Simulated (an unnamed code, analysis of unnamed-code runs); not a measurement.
# Local vibrational mode of the U centre (hydride ion on a halide site) in CsI (PBE)

Aim: the local vibrational mode of the U centre (hydride ion on a halide site) in CsI, to be set beside the measurement. Set-up: PBE, 54-site cell, PBE lattice, 420 eV, k: the single point 1/4 1/4 1/4, anharmonic cut along the mode. The model is a cell of 54 host atoms with 1 I taken out and 1 H put in. The frequencies come from force constants among the defect atom and its neighbours, with the masses of the isotopes named.

What was measured. Threefold local mode of H-: 283 cm⁻¹, by infrared absorption (4.2-77 K) (quoted in “Electronic Absorption and Internal and External Vibrational Data of Atomic and Molecular Ions Doped in Alkali Halide Crystals (NSRDS-NBS 52)”, 1974, S. C. Jain, A. V. R. Warrier, S. K. Agarwal, quoting earlier work (1969)).

Method: plane-wave PAW DFT, PBE; relaxation of all atoms of a defect supercell, in the unnamed code.

## Step 1: Set-up

The cell holds 54 atoms: 27 Cs, 26 I and 1 H. Cell: a = 13.998 Å, b = 13.998 Å, c = 13.998 Å, α = 90.0°, β = 90.0°, γ = 90.0°. It derives from CsI (space group Pm-3m). Nearest the centre at fractional (0.500, 0.500, 0.500): H28 at 0.00 Å, Cs53 at 4.04 Å, Cs35 at 4.04 Å, Cs51 at 4.04 Å, Cs47 at 4.04 Å, Cs29 at 4.04 Å, Cs33 at 4.04 Å, Cs45 at 4.04 Å.

The host's primitive cell comes from a first run (plane-wave PAW DFT, PBE; relaxation of the host's cell and atoms): vectors of 4.666, 4.666 and 4.666 Å. That is 50.79 Å³ an atom, 6.7 % over the diffraction cell's volume. The supercell is built on it.

## Step 2: Relaxation, charge 0

Every later number rests on the structure around the defect, so the atoms are relaxed at the host's lattice first.

Input file relax/input.yaml:

```yaml
relax:
  f_tol: 0.01
  max_steps: 80
  escape_saddle: false
crystal:
  lattice:
    - [13.99806315, 0.0, 0.0]
    - [0.0, 13.99806315, 0.0]
    - [0.0, 0.0, 13.99806315]
  atoms:
    - { symbol: Cs, position: [0.0, 0.0, 0.0] }
    - { symbol: I, position: [0.166666667, 0.166666667, 0.166666667] }
    - { symbol: Cs, position: [0.0, 0.0, 0.333333333] }
    - { symbol: I, position: [0.166666667, 0.166666667, 0.5] }
    - { symbol: Cs, position: [0.0, 0.0, 0.666666667] }
    - { symbol: I, position: [0.166666667, 0.166666667, 0.833333333] }
    - { symbol: Cs, position: [0.0, 0.333333333, 0.0] }
    - { symbol: I, position: [0.166666667, 0.5, 0.166666667] }
    - { symbol: Cs, position: [0.0, 0.333333333, 0.333333333] }
    - { symbol: I, position: [0.166666667, 0.5, 0.5] }
    - { symbol: Cs, position: [0.0, 0.333333333, 0.666666667] }
    - { symbol: I, position: [0.166666667, 0.5, 0.833333333] }
    - { symbol: Cs, position: [0.0, 0.666666667, 0.0] }
    - { symbol: I, position: [0.166666667, 0.833333333, 0.166666667] }
    - { symbol: Cs, position: [0.0, 0.666666667, 0.333333333] }
    - { symbol: I, position: [0.166666667, 0.833333333, 0.5] }
    - { symbol: Cs, position: [0.0, 0.666666667, 0.666666667] }
    - { symbol: I, position: [0.166666667, 0.833333333, 0.833333333] }
    - { symbol: Cs, position: [0.333333333, 0.0, 0.0] }
    - { symbol: I, position: [0.5, 0.166666667, 0.166666667] }
    - { symbol: Cs, position: [0.333333333, 0.0, 0.333333333] }
    - { symbol: I, position: [0.5, 0.166666667, 0.5] }
    - { symbol: Cs, position: [0.333333333, 0.0, 0.666666667] }
    - { symbol: I, position: [0.5, 0.166666667, 0.833333333] }
    - { symbol: Cs, position: [0.333333333, 0.333333333, 0.0] }
    - { symbol: I, position: [0.5, 0.5, 0.166666667] }
    - { symbol: Cs, position: [0.333333333, 0.333333333, 0.333333333] }
    - { symbol: H, position: [0.5, 0.5, 0.5] }
    - { symbol: Cs, position: [0.333333333, 0.333333333, 0.666666667] }
    - { symbol: I, position: [0.5, 0.5, 0.833333333] }
    - { symbol: Cs, position: [0.333333333, 0.666666667, 0.0] }
    - { symbol: I, position: [0.5, 0.833333333, 0.166666667] }
    - { symbol: Cs, position: [0.333333333, 0.666666667, 0.333333333] }
    - { symbol: I, position: [0.5, 0.833333333, 0.5] }
    - { symbol: Cs, position: [0.333333333, 0.666666667, 0.666666667] }
    - { symbol: I, position: [0.5, 0.833333333, 0.833333333] }
    - { symbol: Cs, position: [0.666666667, 0.0, 0.0] }
    - { symbol: I, position: [0.833333333, 0.166666667, 0.166666667] }
    - { symbol: Cs, position: [0.666666667, 0.0, 0.333333333] }
    - { symbol: I, position: [0.833333333, 0.166666667, 0.5] }
    - { symbol: Cs, position: [0.666666667, 0.0, 0.666666667] }
    - { symbol: I, position: [0.833333333, 0.166666667, 0.833333333] }
    - { symbol: Cs, position: [0.666666667, 0.333333333, 0.0] }
    - { symbol: I, position: [0.833333333, 0.5, 0.166666667] }
    - { symbol: Cs, position: [0.666666667, 0.333333333, 0.333333333] }
    - { symbol: I, position: [0.833333333, 0.5, 0.5] }
    - { symbol: Cs, position: [0.666666667, 0.333333333, 0.666666667] }
    - { symbol: I, position: [0.833333333, 0.5, 0.833333333] }
    - { symbol: Cs, position: [0.666666667, 0.666666667, 0.0] }
    - { symbol: I, position: [0.833333333, 0.833333333, 0.166666667] }
    - { symbol: Cs, position: [0.666666667, 0.666666667, 0.333333333] }
    - { symbol: I, position: [0.833333333, 0.833333333, 0.5] }
    - { symbol: Cs, position: [0.666666667, 0.666666667, 0.666666667] }
    - { symbol: I, position: [0.833333333, 0.833333333, 0.833333333] }
basis:
  ecutwfc: 420
  xc_grid: 2
hamiltonian:
  xc: pbe
kpoints:
  mp_grid: { grid: [1, 1, 1], shift: [0.25, 0.25, 0.25] }
scf:
  occupations: { method: fermi_dirac, width: 0.01 }
  max_iter: 120
output:
  forces: true
checkpoint:
  write: "../relax.run"
  compress: false
  write_wavefunctions: true
  write_every: 100000
```

Launch:

```
$ dft run input.yaml --threads 32 --pin off --max-ram 84787MiB --backend cuda --events-out ev --progress --plain --runs-dir out --max-vram 78GiB
```

Numbers of over 12 decimals in the logs are rounded to 6 here.

The log of the run:

```text
Engine: dft, aarch64-unknown-linux-gnu
[...]
Pseudopotential: Cs, paw, valence charge 9, recommended cutoff 420 eV (normal), Cs.paw
Pseudopotential: I, paw, valence charge 17, recommended cutoff 420 eV (normal), I.paw
Pseudopotential: H, paw, valence charge 1, recommended cutoff 420 eV (normal), H.paw
Functional definition: PBE
[...]
Crystal: 54 atoms, lattice volume = 2742.861 Å³
Basis set: ecut = 420 eV, 53715 PW (Γ), exchange–correlation on 192×192×192 points (8 copies of the dense FFT grid, shifted against one another)
Bands: 412, of which v1, the nominal top of the filled ones, is band 343 counted from 1 (342 counted from 0)
[...]
k-points: 1
[...]
Functional: x = pbe(κ = 0.804, μ = 0.219515), c = pbe(β = 0.066725)
SCF iter   1: F=—  HF=-348542.132752 eV  |Δ(HF+E_count)|=         —  Δρ=1.81e-3  dr2=4.03e-1  Hψ=2007
[...]
SCF iter   6: F=—  HF=-348542.057701 eV  |Δ(HF+E_count)|=   2.62e-6  Δρ=2.65e-6  dr2=3.22e-7  Hψ=676
SCF iter   7: F=-348542.057701 eV  HF=-348542.057701 eV  |Δ(HF+E_count)|=   1.16e-7  Δρ=8.28e-7  dr2=2.16e-8  Hψ=1316
SCF 3 converged in 7 iterations: F = -348542.057701 eV  dr2 = 2.16e-8
[...]
relax step   3: F+E_penalty+E_count = -348542.05770077 eV  Δ(F+E_penalty+E_count) = -2.177e-2 eV  max|allowed force component| = 6.414e-3 eV/Å  Δτ_max = 0.0735 Å  (7 SCF iters, accepted)
[...]
SCF converged after 7 iterations
Free energy (F): -348542.057701 eV
[...]
Fermi energy:    5.986493 eV
--- Per-component energies (eV) ---
[...]
--- Forces (eV/Å), atoms counted from 1 ---
[...]
--- Band table (eV) ---
[...]
--- Relaxed structure (3 steps of the walk, 3 accepted, 0 SCFs on fresh bases) ---
[...]
```

Wall time 4.1 s (1 × NVIDIA GB200 with 32 threads of Arm Neoverse V2, shared host); peak memory 2 GiB.

Relaxation path:

```
step  energy less that of the first step (eV)  largest force component (eV/Å)
   1                                   0.0000                          0.0631
   2                                  -0.0293                          0.0390
   3                                  -0.0511                          0.0064
```

The atoms that moved most (Å):

```csv
atom,dx,dy,dz,length
Cs29,0.066,0.066,-0.066,0.115
Cs45,-0.066,0.066,0.066,0.115
Cs35,0.066,-0.066,-0.066,0.115
Cs51,-0.066,-0.066,0.066,0.115
Cs47,-0.066,0.066,-0.066,0.115
Cs33,0.066,-0.066,0.066,0.115
Cs27,0.066,0.066,0.066,0.114
Cs53,-0.066,-0.066,-0.066,0.114
```

Neighbours of H28 at the end:

| atom | distance (Å) |
| --- | --- |
| Cs29 | 3.926 |
| Cs35 | 3.926 |
| Cs51 | 3.926 |
| Cs47 | 3.926 |
| Cs45 | 3.926 |
| Cs33 | 3.926 |
| Cs27 | 3.927 |
| Cs53 | 3.927 |

Read from the output:

- free energy: -348542.0577 eV

The relaxation ends 0.9 meV an atom lower, with a largest force component of 0.0064 eV/Å.

## Step 3: Local vibrational modes

A local mode lives on the defect and the atoms next to it, so only the sites listed in the input are displaced, which costs far fewer SCF runs than the whole cell would.

This step: plane-wave PAW DFT, PBE; finite-displacement force constants among the atoms nearest to a defect, the others at rest.

Input file modes/input.yaml:

```yaml
crystal:
  lattice:
    - [13.99806315, 0.0, 0.0]
    - [0.0, 13.99806315, 0.0]
    - [0.0, 0.0, 13.99806315]
  atoms:
    - { symbol: Cs, position: [0.0, 0.0, 0.0] }
    - { symbol: I, position: [0.167438526, 0.167438526, 0.167438526] }
[... 7 atom lines left out ...]
    - { symbol: I, position: [0.167950397, 0.500006897, 0.500006897] }
[... 16 atom lines left out ...]
    - { symbol: Cs, position: [0.338046568, 0.338046568, 0.338046568] }
    - { symbol: H, position: [0.5, 0.5, 0.5] }
    - { symbol: Cs, position: [0.338069499, 0.338069499, 0.661941942] }
[... 3 atom lines left out ...]
    - { symbol: Cs, position: [0.338069499, 0.661941942, 0.338069499] }
    - { symbol: I, position: [0.499993103, 0.832049603, 0.499993103] }
    - { symbol: Cs, position: [0.338058058, 0.661930501, 0.661930501] }
[... 9 atom lines left out ...]
    - { symbol: Cs, position: [0.661941942, 0.338069499, 0.338069499] }
    - { symbol: I, position: [0.832049603, 0.499993103, 0.499993103] }
    - { symbol: Cs, position: [0.661930501, 0.338058058, 0.661930501] }
[... 3 atom lines left out ...]
    - { symbol: Cs, position: [0.661930501, 0.661930501, 0.338058058] }
[... 1 atom line left out ...]
    - { symbol: Cs, position: [0.661953432, 0.661953432, 0.661953432] }
    - { symbol: I, position: [0.832561474, 0.832561474, 0.832561474] }
basis:
  ecutwfc: 420
  xc_grid: 2
hamiltonian:
  xc: pbe
kpoints:
  mp_grid: { grid: [1, 1, 1], shift: [0.25, 0.25, 0.25] }
scf:
  occupations: { method: fermi_dirac, width: 0.01 }
  max_iter: 120
output: {}
checkpoint:
  read: "../relax.run"
phonons:
  supercell: [1, 1, 1]
  displaced_sites: [26, 27, 28, 32, 34, 44, 46, 50, 52]
```

The log of the run:

```text
[...]
Crystal: 54 atoms, lattice volume = 2742.861 Å³
Basis set: ecut = 420 eV, 53715 PW (Γ), exchange–correlation on 192×192×192 points (8 copies of the dense FFT grid, shifted against one another)
Bands: 412, of which v1, the nominal top of the filled ones, is band 343 counted from 1 (342 counted from 0)
[...]
k-points: 1
[...]
SCF iter   1: F=—  HF=-348542.057701 eV  |Δ(HF+E_count)|=         —  Δρ=8.32e-7  dr2=2.17e-8  Hψ=1491
[...]
SCF 1 converged in 5 iterations: F = -348542.057701 eV  dr2 = 9.32e-12
[...]
SCF 8 converged in 5 iterations: F = -348542.057701 eV  dr2 = 3.23e-12
[...]
SCF converged after 5 iterations
Free energy (F): -348542.057701 eV
[...]
the frequencies, the zero-point energy and the sums are of the block with the acoustic sum rule laid on its rows. Row sums over every site: 6.1e-4 eV/Å² at the most
  transpose residual: 2.4e-5 eV/Å²
  largest component of a force at the reference: 9.9e-4 eV/Å on a named site, 6.4e-3 eV/Å on a site at rest
  frequencies among the named sites at Γ of the cell (cm⁻¹): -32.36 -32.23 -32.23 19.26 25.33 25.33 25.34 35.21 35.21 36.43 36.43 36.43 39.71 39.71 39.71 44.71 44.71 44.72 47.68 48.21 48.22 48.22 55.68 55.68 185.48 185.70 185.70
  unstable modes among the named sites: 3
  frequencies as built, with no sum rule (cm⁻¹): -32.18 -32.06 -32.06 19.25 25.32 25.32 25.33 35.22 35.22 36.44 36.44 36.44 39.73 39.73 39.73 44.71 44.71 44.72 47.68 48.22 48.23 48.23 55.68 55.68 185.89 186.11 186.11
  zero-point energy: 0.086096 eV/cell   skipped modes (ω ≤ 0): 3, of them read as no rigid motion or as one in doubt: 3 (3.000e0 modes/cell left out, lowest -32.36 cm⁻¹)
  not written: the harmonic force-constant file, the file of eigenvectors (these modes' are written with the force constants), the density of states and the dispersion, which are of every site
[...]
[key lines of the parts left out:]
Fermi energy:    5.986463 eV
```

It took 6.5 s on 1 × NVIDIA GB200 with 32 threads; peak memory 2.6 GiB.

Reading the cycles: dr2 is the Hartree energy of the density residual (eV), the measure of convergence; HF is the Harris–Foulkes estimate of the energy, which meets the free energy F at convergence.

This step gave:

* free energy: -348542.0577 eV

The modes with the largest weight on the probed atoms (the light atom of a pair), for the masses of each isotope. Modes of the displaced atoms (local only where they lie over the host's phonons):

```csv
isotopes,mode (cm⁻¹),share of the defect atoms
H,185.7,0.924
H,185.7,0.924
H,185.5,0.924
D,136.2,0.865
D,136.2,0.865
D,136,0.864
```

## Step 4: Point 1 along the mode

A light atom samples the curved part of its well, so the energy is mapped along the mode and the one-dimensional Schrödinger equation solved on it.

This step: plane-wave PAW DFT, PBE; single point of a defect supercell.

Input file cut0/input.yaml:

```yaml
crystal:
  lattice:
    - [13.99806315, 0.0, 0.0]
    - [0.0, 13.99806315, 0.0]
    - [0.0, 0.0, 13.99806315]
  atoms:
    - { symbol: Cs, position: [0.0, 0.0, 0.0] }
    - { symbol: I, position: [0.167438526, 0.167438526, 0.167438526] }
[... 7 atom lines left out ...]
    - { symbol: I, position: [0.167950397, 0.500006897, 0.500006897] }
[... 16 atom lines left out ...]
    - { symbol: Cs, position: [0.337603946, 0.338267879, 0.338267879] }
    - { symbol: H, position: [0.571399683, 0.464300158, 0.464300158] }
    - { symbol: Cs, position: [0.338071872, 0.338735987, 0.661718578] }
[... 3 atom lines left out ...]
    - { symbol: Cs, position: [0.338071872, 0.661718578, 0.338735987] }
    - { symbol: I, position: [0.499993103, 0.832049603, 0.499993103] }
    - { symbol: Cs, position: [0.338504785, 0.66126164, 0.66126164] }
[... 9 atom lines left out ...]
    - { symbol: Cs, position: [0.662388669, 0.337400639, 0.337400639] }
    - { symbol: I, position: [0.832049603, 0.499993103, 0.499993103] }
    - { symbol: Cs, position: [0.661932873, 0.337834694, 0.662596989] }
[... 3 atom lines left out ...]
    - { symbol: Cs, position: [0.661932873, 0.662596989, 0.337834694] }
[... 1 atom line left out ...]
    - { symbol: Cs, position: [0.66151081, 0.662174743, 0.662174743] }
    - { symbol: I, position: [0.832561474, 0.832561474, 0.832561474] }
basis:
  ecutwfc: 420
  xc_grid: 2
hamiltonian:
  xc: pbe
kpoints:
  mp_grid: { grid: [1, 1, 1], shift: [0.25, 0.25, 0.25] }
scf:
  occupations: { method: fermi_dirac, width: 0.01 }
  max_iter: 120
output:
  forces: true
checkpoint:
  read: "../relax.run"
```

The log of the run:

```text
Warning: checkpoint.read: the run can stay near the saved state's solution: 9 site(s) moved relative to the saved geometry (max |Δs| = 7.140e-2 fractional); the SCF starts from the saved state under ` [...]
[...]
Crystal: 54 atoms, lattice volume = 2742.861 Å³
Basis set: ecut = 420 eV, 53715 PW (Γ), exchange–correlation on 192×192×192 points (8 copies of the dense FFT grid, shifted against one another)
Bands: 397, of which v1, the nominal top of the filled ones, is band 343 counted from 1 (342 counted from 0)
[...]
SCF iter   2: F=—  HF=-348541.965484 eV  |Δ(HF+E_count)|=   5.75e-1  Δρ=2.30e-3  dr2=4.85e-1  Hψ=657
[...]
SCF iter   8: F=—  HF=-348541.877850 eV  |Δ(HF+E_count)|=   5.47e-6  Δρ=2.94e-6  dr2=3.18e-7  Hψ=694
SCF iter   9: F=-348541.877851 eV  HF=-348541.877851 eV  |Δ(HF+E_count)|=   3.87e-7  Δρ=8.78e-7  dr2=5.35e-8  Hψ=1327
SCF 1 converged in 9 iterations: F = -348541.877851 eV  dr2 = 5.35e-8
[...]
SCF converged after 9 iterations
Free energy (F): -348541.877851 eV
[...]
Fermi energy:    6.014982 eV
[...]
--- Forces (eV/Å), atoms counted from 1 ---
[...]
```

It took 2.6 s on 1 × NVIDIA GB200 with 32 threads; peak memory 1.4 GiB; 5.4 s of CPU time.

Numbers from this step:

| Quantity | Value |
| --- | --- |
| free energy | -348541.8779 eV |

The other runs of this kind differ in structure, charge or spin alone:

| run | outcome | energy less the first (eV) | moment (μB) | time |
| --- | --- | --- | --- | --- |
| point 1 along the mode | converged | 0.0000 | 0.00 | 2.6 s |
| point 2 along the mode | converged | -0.1042 | 0.00 | 1.8 s |
| point 3 along the mode | converged | -0.1499 | 0.00 | 2.1 s |
| point 4 along the mode | converged | -0.1731 | 0.00 | 1.9 s |
| point 5 along the mode | converged | -0.1731 | 0.00 | 2.1 s |
| point 6 along the mode | converged | -0.1499 | 0.00 | 2.2 s |
| point 7 along the mode | converged | -0.1042 | 0.00 | 1.8 s |
| point 8 along the mode | converged | 0.0000 | 0.00 | 1.9 s |
| point 9 along the mode | converged | 0.2091 | 0.00 | 1.7 s |

## Step 5: Anharmonic fundamental

Analysis of the runs above: one-dimensional Schroedinger equation on a polynomial through PBE energies along the local mode.

It gives:

```yaml
h: 202.7 cm⁻¹
d: 145.5 cm⁻¹
h_harmonic: 185.6 cm⁻¹
d_harmonic: 136.1 cm⁻¹
```

Table of energy by normal coordinate:

```
normal coordinate (amu½ Å)  energy (eV)
                     -1.28        0.180
                     -0.94       0.0756
                     -0.64       0.0300
                     -0.32      0.00674
                      0.00            0
                      0.32      0.00674
                      0.64       0.0300
                      0.94       0.0756
                      1.28        0.180
                      1.62        0.389
```

## Step 6: Outcome

| Quantity | Value |
| --- | --- |
| distance from the defect atom to its nearest neighbour | 3.926 Å |
| threefold local mode of H- | 203 cm⁻¹ |
| threefold local mode of D- | 146 cm⁻¹ |
| time of the whole chain | 30 s on 32 threads and a graphics card |

**Reading.** Threefold local mode of H-: computed 203 cm⁻¹, measured 283 cm⁻¹; 80 cm⁻¹ (28 %) below the measurement. The anharmonic cut moves the threefold local mode of H- from 186 to 203 cm⁻¹; a straight cut leaves out the coupling to the other modes. The ion's well is wide, so the mode is sensitive to the lattice constant, one possible source of the difference. Only the named neighbours move, so modes near the host's band are approximate.

[Logs are printed without paths, hosts, clocks, repeated set-up lines and the standing remarks that a program may print on its own settings, such as how far it seeks lower states.]

[Hosts, paths, dates, database ids (printed as entryN), source tags and the programs' standing remarks are cut or masked in the printed files.]

[For some hosts the program warned that the k-mesh of the response run may be too coarse for force constants and the static dielectric constant; such warnings are not shown here.]
